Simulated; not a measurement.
# Angle-resolved view of bilayer GaSe

Aim: the bands that angle-resolved photoemission would see on bilayer GaSe, and the vacuum level.

From the literature, measured:
- Band energy, valence band maximum against Fermi level, 3 tetralayers: -1.3 eV (ARPES, 60 eV photons; MBE grown on bilayer graphene; 300 K; relative to Fermi level, so depends on doping and band alignment with the graphene substrate). “Tunable Quasiparticle Band Gap in Few Layer GaSe/graphene Van der Waals Heterostructures”, 2017, arxiv:1707.01288.

Method: DFT, PBEsol, plane-wave PAW, default files, scalar-relativistic, in the first sound run; inputs show where later runs differ.

The database entry behind the starting cell differs from later determinations by our own check (a about 0.4 % short), so it need not match the best structure at ambient conditions.

## Step 1: The starting structure

The structure is hexagonal, space group P6_3/mmc (No. 194). The conventional cell has a = 3.742 Å, b = 3.742 Å, c = 15.919 Å, α = 90.00°, β = 90.00°, γ = 120.00°. Se has 3 Ga at 2.48 Å nearest. Nearest to Ga lie 1 Ga at 2.32 Å and 3 Se at 2.48 Å. Farther neighbours and most contacts between anions are not listed.

As a file:

```cif
data_structure
_symmetry_space_group_name_H-M 'P6_3/mmc'
_symmetry_Int_Tables_number 194
_cell_length_a 3.7420
_cell_length_b 3.7420
_cell_length_c 15.9190
_cell_angle_alpha 90.000
_cell_angle_beta 90.000
_cell_angle_gamma 120.000
_cell_volume 193.04
loop_
_atom_site_label
_atom_site_type_symbol
_atom_site_symmetry_multiplicity
_atom_site_Wyckoff_symbol
_atom_site_fract_x
_atom_site_fract_y
_atom_site_fract_z
_atom_site_occupancy
Se1 Se 4 f 0.66667 0.33333 0.40000 1
Ga1 Ga 4 f 0.66667 0.33333 0.82300 1
```

## Step 2: The crystal that the slab is cut from

The crystal itself, as given and without relaxation, is the reference for what the surface changes.

Contents of input.yaml:

```yaml
crystal:
  lattice:
    - [3.742, 0.0, 0.0]
    - [-1.871, 3.240667061, 0.0]
    - [0.0, 0.0, 15.919]
  atoms:
    - { symbol: Se, position: [0.6666666667, 0.3333333333, 0.4] }
    - { symbol: Se, position: [0.3333333333, 0.6666666667, 0.9] }
    - { symbol: Se, position: [0.6666666667, 0.3333333333, 0.1] }
    - { symbol: Se, position: [0.3333333333, 0.6666666667, 0.6] }
    - { symbol: Ga, position: [0.6666666667, 0.3333333333, 0.823] }
    - { symbol: Ga, position: [0.3333333333, 0.6666666667, 0.323] }
    - { symbol: Ga, position: [0.6666666667, 0.3333333333, 0.677] }
    - { symbol: Ga, position: [0.3333333333, 0.6666666667, 0.177] }
kpoints:
  mp_grid: { grid: [12, 12, 2] }
scf:
  occupations: { method: fermi_dirac, width: 0.02 }
  n_extra_bands: 12
hamiltonian:
  xc: pbesol
  pseudopotentials: { kind: paw }
output:
  forces: true
  stress: true
  efg: { contact_densities: true }
  dos:
    projected: true
    de: 0.05
    e_range: [-30, 12]
    nscf_kmesh: { grid: [12, 12, 4] }
```

Run with:

```sh
> dft run input.yaml --threads 4 --pin off --max-ram 12288MiB --backend cpu --events-out ev --progress --plain --runs-dir out
```

Numbers of over 12 decimals in the logs are rounded to 6 here.

The program printed:

```text
scf.n_extra_bands = 12 over 58 filled bands (N_el = 116.0): the run solves 70 bands
Engine: dft, x86_64-unknown-linux-gnu
Pseudopotentials: kind: paw
Pseudopotential: Se, paw, valence charge 16, recommended cutoff 420 eV (normal), Se.paw
Pseudopotential: Ga, paw, valence charge 13, recommended cutoff 420 eV (normal), Ga.paw
Functional definition: PBEsol
  exchange = pbesol_x
  correlation = pbesol_c
Crystal: 8 atoms, lattice volume = 193.043 Å³
Basis set: ecut = 420 eV, 3797 PW (Γ), exchange–correlation on 54×54×216 points (8 copies of the dense FFT grid, shifted against one another)
Bands: 70, of which v1, the nominal top of the filled ones, is band 58 counted from 1 (57 counted from 0)
Symmetry: 24 space group operations
Space group: P63/mmc (ITA 194), of the structure as read, at distance tolerance 5.8e-5 Å
k-points: 38 of 288
Non-local potential: Se, projectors of the file, l = 0: 2, l = 1: 2, l = 2: 3, l = 3: 1
Non-local potential: Ga, projectors of the file, l = 0: 2, l = 1: 2, l = 2: 3, l = 3: 1
PAW form: soft (Blöchl's): semilocal exchange-correlation on the pseudo side does not see the compensation charge
PAW frozen core: Se, regenerated for the run's functional, and the local potential with it (the file was generated under x = pbe(κ = 0.804, μ = 0.219515), c = pbe(β = 0.066725))
PAW frozen core: Ga, regenerated for the run's functional, and the local potential with it (the file was generated under x = pbe(κ = 0.804, μ = 0.219515), c = pbe(β = 0.066725))
PAW one-centre angular grid: Se, 590 points (default); XC on 64 Gauss nodes
PAW one-centre angular grid: Ga, 590 points (default); XC on 64 Gauss nodes
Initial density: superposition of atomic densities (neutral atoms: chi_scale 0, normalization atom), corrected by the library's trained network
Initial wavefunctions: pseudopotential atomic-orbital guess
Functional: x = pbesol(κ = 0.804, μ = 0.123457), c = pbesol(β = 0.046)
SCF iter   1: F=—  HF=-36673.960513 eV  |F-HF|=—  |Δ(HF+E_count)|=         —  Δρ=3.00e-3  dr2=1.95e-2  ethr=1.77e-3  ⟨swp⟩=6.0  Hψ=9476  notcnv=0  defer=4
preconditioner: auto → Resta (q_TF=auto, 2.506 Å⁻¹)  ε∞=3.6  [insulator: Δε(μ)=1.107 eV  Ē_g=14.557 eV  σ=0.020 eV  W_gap=1.00  n_scr=66 (ndim 8)  ℏωp=23.3 eV  f_vac=0.088  D(μ)=0.00/eV (n_scr^D=0)  ε∞_Penn≈3.6]
SCF iter   2: F=—  HF=-36673.955415 eV  |F-HF|=—  |Δ(HF+E_count)|=   5.10e-3  Δρ=1.27e-3  dr2=3.43e-3  ethr=1.68e-5  ⟨swp⟩=2.0  Hψ=4718  notcnv=0  defer=260
SCF iter   3: F=—  HF=-36673.955227 eV  |F-HF|=—  |Δ(HF+E_count)|=   1.88e-4  Δρ=5.94e-4  dr2=7.68e-4  ethr=2.96e-6  ⟨swp⟩=2.9  Hψ=4098  notcnv=0  defer=260
SCF iter   4: F=—  HF=-36673.955272 eV  |F-HF|=—  |Δ(HF+E_count)|=   4.43e-5  Δρ=2.00e-4  dr2=1.06e-4  ethr=6.62e-7  ⟨swp⟩=2.0  Hψ=3844  notcnv=0  defer=260
SCF iter   5: F=—  HF=-36673.955265 eV  |F-HF|=—  |Δ(HF+E_count)|=   6.95e-6  Δρ=8.08e-5  dr2=1.33e-5  ethr=9.11e-8  ⟨swp⟩=2.0  Hψ=3844  notcnv=0  defer=260
SCF iter   6: F=—  HF=-36673.955323 eV  |F-HF|=—  |Δ(HF+E_count)|=   5.81e-5  Δρ=1.43e-5  dr2=4.46e-7  ethr=1.15e-8  ⟨swp⟩=2.5  Hψ=4109  notcnv=0  defer=260
SCF iter   7: F=-36673.955323 eV  HF=-36673.955323 eV  |F-HF|=2.52e-8  |Δ(HF+E_count)|=   7.09e-7  Δρ=3.51e-6  dr2=3.44e-8  ethr=8.62e-11  ⟨swp⟩=9.1  Hψ=12441  notcnv=0
SCF 1 converged in 7 iterations: F = -36673.955323 eV  dr2 = 3.44e-8
  greatest PAW one-centre occupation: 1.000 electrons in one spin orbital (limit 2), on the Se atom at site 2 (counted from 0), in its partial waves of l = 2
NSCF: frozen V_eff on 57 k-points
SCF converged after 7 iterations
Free energy (F): -36673.955323 eV
Harris-Foulkes:  -36673.955323 eV  (|F-HF|=2.52e-8)
Internal energy: -36673.955323 eV  (E = F + TS)
E sigma→0 (E₀):  -36673.955323 eV
Fermi energy:    7.844918 eV
--- Per-component energies (eV) ---
  E_band       = -1859.996887
  E_kinetic    = 936.266651
  E_local      = -18721.179906  (includes V_loc(G=0)·N_el)
  E_nonlocal   = -668.320856
  E_hartree    = 8993.700149
  E_xc         = -687.235799
  E_vxc        = -624.364716  (∫ρ·V_xc dr)
  E_paw        = -15266.927831  (= ΣΔE_a)
  E_vpaw       = -769.792049  (= ΣTr[D̂ρ^β])
  E_aug_tail   = -0.002860  (compensation charges beyond the density's cutoff)
  E_ewald      = -11267.740585
  E_core_change = 7.485713  (= ΣΔE_core)
  E_smearing   = -0.000000  (= −TS)
  E_closure    = 0.000000  (closes the sum)
  Σ components = -36673.955323   (vs F -36673.955323, Δ=0.00e0)
--- Forces (eV/Å), atoms counted from 1 ---
  atom   1  Se     0.00000000    -0.00000000    -0.41342010
  atom   2  Se     0.00000000     0.00000000    -0.41342010
  atom   3  Se     0.00000000    -0.00000000     0.41342010
  atom   4  Se     0.00000000     0.00000000     0.41342010
  atom   5  Ga     0.00000000    -0.00000000     1.23553434
  atom   6  Ga     0.00000000     0.00000000     1.23553434
  atom   7  Ga    -0.00000000    -0.00000000    -1.23553434
  atom   8  Ga     0.00000000     0.00000000    -1.23553434
  max |Σ_I F_I| component: 2.22e-16 eV/Å
--- Stress (GPa, compression-positive) ---
       -0.921652       0.000000       0.000000
        0.000000      -0.921652       0.000000
        0.000000       0.000000       2.063746
  P = ⅓ Tr σ = 0.0735 GPa (0.735 kbar)
--- PAW observables at the nuclei: V_zz in 10²¹ V/m², potentials from the cell's mean, atoms counted from 1 ---
  atom   1  Se V_zz =    -7.104531   η = 0.0000   by run symmetry: allowed
            electrostatic potential = -4709.093821 V   contact ρ = 262403.192564 e/Å³
  atom   2  Se V_zz =    -7.104531   η = 0.0000   by run symmetry: allowed
            electrostatic potential = -4709.093821 V   contact ρ = 262403.192564 e/Å³
  atom   3  Se V_zz =    -7.104531   η = 0.0000   by run symmetry: allowed
            electrostatic potential = -4709.093821 V   contact ρ = 262403.192564 e/Å³
  atom   4  Se V_zz =    -7.104531   η = 0.0000   by run symmetry: allowed
            electrostatic potential = -4709.093821 V   contact ρ = 262403.192564 e/Å³
  atom   5  Ga V_zz =    -9.351289   η = 0.0000   by run symmetry: allowed
            electrostatic potential = -4129.671136 V   contact ρ = 187052.845955 e/Å³
  atom   6  Ga V_zz =    -9.351289   η = 0.0000   by run symmetry: allowed
            electrostatic potential = -4129.671136 V   contact ρ = 187052.845955 e/Å³
  atom   7  Ga V_zz =    -9.351289   η = 0.0000   by run symmetry: allowed
            electrostatic potential = -4129.671136 V   contact ρ = 187052.845955 e/Å³
  atom   8  Ga V_zz =    -9.351289   η = 0.0000   by run symmetry: allowed
            electrostatic potential = -4129.671136 V   contact ρ = 187052.845955 e/Å³
--- Band table (eV; the first three rows and the last of 38) ---
  k-point 0: bands = [... 54 lower, 6.2378, 6.3803, 6.3803, 7.2891, 8.4005, 9.4487, 9.6975, 9.7753, ... 8 higher]
  k-point 1: bands = [... 54 lower, 6.3364, 6.3364, 6.3926, 6.3926, 9.0570, 9.0570, 9.7340, 9.7340, ... 8 higher]
  k-point 2: bands = [... 54 lower, 6.1103, 6.1234, 6.2816, 7.2210, 8.9985, 9.7920, 10.1113, 10.2217, ... 8 higher]
  k-point 37: bands = [... 54 lower, 4.5633, 4.5633, 5.3778, 5.3778, 8.8079, 8.8079, 9.8815, 9.8815, ... 8 higher]
```

It took 15 s on 4 threads of Intel Xeon Platinum 8175M at 2.50GHz (Skylake/Cascade Lake), shared host; peak memory 0.91 GiB.

This step gave:

```
free energy                                    : -36673.9553 eV
Fermi energy                                   : 7.845 eV
symmetry operations                            : 24
pressure                                       : 0.07348 GPa
gap on the k-mesh                              : 1.111 eV
zero of energy                                 : valence-band maximum
share of occupied states in no projected shell : 0.0028 of the occupied states in the window
```

Recipe: projected DOS times atomic cross section and asymmetry factor (unpolarised light, 60° from the beam), occupied states only, Fermi edge at 300 K, a Lorentzian width of 0.1 eV growing by 0.08 eV per eV of binding energy, and a resolution of 0.6 eV. Curves are cut 10 eV under the photon energy, above any shell that the free atom's threshold puts out of reach, or at the lower edge of the window: 11.2 eV at 21.2 eV, 16.7 eV at 150 eV, 16.7 eV at 1486.7 eV and 16.7 eV at 5414.7 eV. Matrix elements of the solid and inelastic losses aren't modelled, nor non-dipole terms, which matter above 3 keV.

Share of each shell in the spectrum's area (%), by photon energy:

```
shell  21.2 eV  150 eV  1486.7 eV  5414.7 eV
Se 4s      0.0     1.3        9.5       34.6
Se 4p     94.3     1.6       14.8       25.2
Ga 4s      0.1     0.5        3.4       11.7
Ga 4p      5.6     0.2        1.9        2.8
Ga 3d      0.0    96.5       70.4       25.6
```

Cross sections used, in Mb an electron:

```
shell  21.2 eV  150 eV  1486.7 eV  5414.7 eV
Se 4s        -   0.040     0.0011     8.1e-5
Se 4p      2.0   0.021     6.9e-4     2.4e-5
Ga 4s   0.0091   0.022     5.8e-4     4.1e-5
Ga 4p     0.35  0.0076     2.1e-4     6.6e-6
Ga 3d        -    0.57     0.0015     1.1e-5
```

## Step 3: Relaxation

System of this step: GaSe. The cell holds 8 atoms: 4 Se and 4 Ga. Cell: a = 3.742 Å, b = 3.742 Å, c = 27.735 Å, α = 90.0°, β = 90.0°, γ = 120.0°. It derives from GaSe. How the cell was made: sheets cut from a layered crystal; 2 sheets. Regions: L1, 1 atom (1 Se); L2, 1 atom (1 Ga); L3, 1 atom (1 Ga); rest, 5 atoms (3 Se and 2 Ga). Vacuum lies along c.

Levels and vacuum steps follow bond lengths, so the atoms are relaxed first. A dispersion term is on, which sets the spacing of the sheets.

Contents of input.yaml:

```yaml
crystal:
  lattice:
    - [3.742, 0.0, 0.0]
    - [-1.871, 3.240667061, 0.0]
    - [0.0, 0.0, 27.7352]
  atoms:
    - { symbol: Se, position: [0.333333333, 0.666666667, 0.729585509] }
    - { symbol: Ga, position: [0.666666667, 0.333333333, 0.685390298] }
    - { symbol: Ga, position: [0.666666667, 0.333333333, 0.601591588] }
    - { symbol: Se, position: [0.333333333, 0.666666667, 0.557396377] }
    - { symbol: Se, position: [0.666666667, 0.333333333, 0.442603623] }
    - { symbol: Ga, position: [0.333333333, 0.666666667, 0.398408412] }
    - { symbol: Ga, position: [0.333333333, 0.666666667, 0.314609702] }
    - { symbol: Se, position: [0.666666667, 0.333333333, 0.270414491] }
kpoints:
  mp_grid: { grid: [6, 6, 1] }
scf:
  occupations: { method: fermi_dirac, width: 0.02 }
  n_extra_bands: 8
hamiltonian:
  xc: pbesol
  pseudopotentials: { kind: paw }
  dispersion: d3bj
output:
  forces: true
  write_potential: true
  volumetric_format: []
relax:
  f_tol: 0.03
  max_steps: 45
```

The program printed:

```text
[...]
Crystal: 8 atoms, lattice volume = 336.333 Å³
Basis set: ecut = 420 eV, 6597 PW (Γ), exchange–correlation on 54×54×384 points (8 copies of the dense FFT grid, shifted against one another)
Bands: 66, of which v1, the nominal top of the filled ones, is band 58 counted from 1 (57 counted from 0)
Symmetry: 12 space group operations
[...]
k-points: 7 of 36
[...]
SCF iter   1: F=—  HF=-36675.754839 eV  |F-HF|=—  |Δ(HF+E_count)|=         —  Δρ=2.31e-3  dr2=3.75e-2  ethr=1.77e-3  ⟨swp⟩=7.4  Hψ=1956  notcnv=0
[...]
SCF iter   6: F=-36675.748885 eV  HF=-36675.748885 eV  |F-HF|=4.31e-7  |Δ(HF+E_count)|=   1.64e-5  Δρ=2.03e-5  dr2=2.62e-6  ethr=1.94e-8  ⟨swp⟩=11.0  Hψ=4442  notcnv=0
SCF 1 converged in 6 iterations: F = -36675.748885 eV  dr2 = 2.62e-6
[...]
relax step   1: F+E_penalty+E_count = -36675.74888535 eV  Δ(F+E_penalty+E_count) = +0.000e0 eV  max|allowed force component| = 1.258e0 eV/Å  Δτ_max = 0.0000 Å  (6 SCF iters, dr2 threshold 2.25e-5 eV, accepted)
[...]
iter 1 solved again at ethr=1.66e-4 eV; its pass at ethr=3.10e-3 eV (dr2=1.93e-1 eV) is discarded
[...]
SCF iter   6: F=-36675.879664 eV  HF=-36675.879665 eV  |F-HF|=6.97e-7  |Δ(HF+E_count)|=   2.11e-5  Δρ=3.96e-5  dr2=5.72e-6  ethr=7.01e-8  ⟨swp⟩=11.0  Hψ=4789  notcnv=0
SCF 2 converged in 6 iterations: F = -36675.879664 eV  dr2 = 5.72e-6
relax step   2: F+E_penalty+E_count = -36675.87966383 eV  Δ(F+E_penalty+E_count) = -1.308e-1 eV  max|allowed force component| = 1.335e-1 eV/Å  Δτ_max = 0.1930 Å  (6 SCF iters, dr2 threshold 9.89e-5 eV, accepted)
SCF iter   1: F=—  HF=-36675.888697 eV  |F-HF|=—  |Δ(HF+E_count)|=         —  Δρ=2.75e-3  dr2=1.33e-2  ethr=1.09e-4  ⟨swp⟩=4.7  Hψ=1019  notcnv=0  defer=26
[...]
SCF iter   6: F=-36675.886777 eV  HF=-36675.886778 eV  |F-HF|=2.93e-7  |Δ(HF+E_count)|=   1.76e-6  Δρ=1.31e-5  dr2=5.18e-7  ethr=9.61e-10  ⟨swp⟩=10.1  Hψ=4301  notcnv=0
SCF 3 converged in 6 iterations: F = -36675.886777 eV  dr2 = 5.18e-7
relax step   3: F+E_penalty+E_count = -36675.88677726 eV  Δ(F+E_penalty+E_count) = -7.113e-3 eV  max|allowed force component| = 2.302e-2 eV/Å  Δτ_max = 0.0571 Å  (6 SCF iters, dr2 threshold 1.11e-6 eV, accepted)
[...]
SCF iter   3: F=-36675.886778 eV  HF=-36675.886778 eV  |F-HF|=6.01e-8  |Δ(HF+E_count)|=   6.23e-8  Δρ=3.91e-6  dr2=6.04e-8  ethr=8.62e-11  ⟨swp⟩=8.3  Hψ=3051  notcnv=0
SCF 4 converged in 3 iterations: F = -36675.886778 eV  dr2 = 6.04e-8
relax step   4: F+E_penalty+E_count = -36675.88677765 eV  Δ(F+E_penalty+E_count) = -3.901e-7 eV  max|allowed force component| = 2.303e-2 eV/Å  Δτ_max = 0.0000 Å  (3 SCF iters, accepted)
NSCF: frozen V_eff on 7 k-points
the band table was solved once a step of the walk had ended and its energy, with any forces and stress, was formed, with the checks that follow a solve (2059 applications of the Hamiltonian). They found nothing against the state; the energy, forces and stress were not computed again (output.eigenvalues in the input reference)
SCF converged after 3 iterations
Free energy (F): -36675.886778 eV
[...]
Internal energy: -36675.886778 eV  (E = F + TS)
E sigma→0 (E₀):  -36675.886778 eV
Fermi energy:    2.487205 eV
[...]
--- Forces (eV/Å), atoms counted from 1 ---
  atom   1  Se    -0.00000000    -0.00000000     0.01387770
  atom   2  Ga     0.00000000     0.00000000     0.01797068
  atom   3  Ga     0.00000000     0.00000000    -0.01617544
  atom   4  Se    -0.00000000    -0.00000000    -0.02303475
  atom   5  Se     0.00000000     0.00000000     0.02303475
  atom   6  Ga    -0.00000000    -0.00000000     0.01617544
  atom   7  Ga     0.00000000    -0.00000000    -0.01797068
  atom   8  Se    -0.00000000     0.00000000    -0.01387770
  max |Σ_I F_I| component: 4.63e-18 eV/Å
--- Band table (eV; the first three rows and the last of 7) ---
  k-point 0: bands = [... 54 lower, 0.8517, 0.9198, 0.9198, 1.7187, 3.2463, 3.8590, 4.2412, 4.3535, ... 4 higher]
  k-point 1: bands = [... 54 lower, 0.4554, 0.5529, 1.1316, 1.6749, 4.4492, 4.5373, 4.5912, 4.8227, ... 4 higher]
  k-point 2: bands = [... 54 lower, -0.1694, -0.0481, 0.6804, 0.8064, 3.5395, 3.9270, 3.9311, 4.2274, ... 4 higher]
  k-point 6: bands = [... 54 lower, -0.3973, -0.3973, 0.0355, 0.0355, 3.5734, 3.9855, 4.8021, 4.8021, ... 4 higher]
--- Relaxed structure (4 steps of the walk, 4 accepted, 0 SCFs on fresh bases) ---
  F+E_penalty+E_count = -36675.88677765 eV   max|allowed force component| = 2.303e-2 eV/Å
  atoms:
    - { symbol: Se, position: [0.333333, 0.666667, 0.724685] }
    - { symbol: Ga, position: [0.666667, 0.333333, 0.682761] }
    - { symbol: Ga, position: [0.666667, 0.333333, 0.595793] }
    - { symbol: Se, position: [0.333333, 0.666667, 0.553972] }
    - { symbol: Se, position: [0.666667, 0.333333, 0.446028] }
    - { symbol: Ga, position: [0.333333, 0.666667, 0.404207] }
    - { symbol: Ga, position: [0.333333, 0.666667, 0.317239] }
    - { symbol: Se, position: [0.666667, 0.333333, 0.275315] }
```

The job ended after 8.9 s (4 threads; peak memory 0.92 GiB; 33 s of CPU time).

The steps of the relaxation:

```
step  energy less that of the first step (eV)  largest force component (eV/Å)
   1                                   0.0000                          1.2579
   2                                  -0.1308                          0.1335
   3                                  -0.1379                          0.0230
   4                                  -0.1379                          0.0230
```

The run keeps the 12 symmetry operations that it works with, so distortions that break them were not tested.

The atoms that moved most (Å):

```
atom     dx     dy      dz  length
 Ga6  0.000  0.000   0.161   0.161
 Ga3  0.000  0.000  -0.161   0.161
 Se8  0.000  0.000   0.136   0.136
 Se1  0.000  0.000  -0.136   0.136
 Se4  0.000  0.000  -0.095   0.095
 Se5  0.000  0.000   0.095   0.095
 Ga2  0.000  0.000  -0.073   0.073
 Ga7  0.000  0.000   0.073   0.073
```

This step gave:

```yaml
free_energy: -36675.8868 eV
fermi_energy: 2.487 eV
symmetry_operations: 12
gap_on_the_k_mesh: 1.528 eV
ionisation_potential_upper_face: 5.435 eV
upper_vacuum_level_less_the_lowest_empty_level_kohn_sham_affinity: 3.907 eV
ionisation_potential_lower_face: 5.435 eV
```

The relaxation ends 17 meV an atom lower, with a largest force component of 0.023 eV/Å.

[end of part 1 of 4]

[Logs are printed without paths, hosts, clocks, repeated set-up lines and the standing remarks that a program may print on its own settings, such as how far it seeks lower states.]

[Hosts, paths, dates, database ids (printed as entryN), source tags and the programs' standing remarks are cut or masked in the printed files.]

[Maps of the electrostatic potential energy from the program leave out the sawtooth potential of an applied field or a dipole correction, so their vacuum need not be flat; work functions include it.]
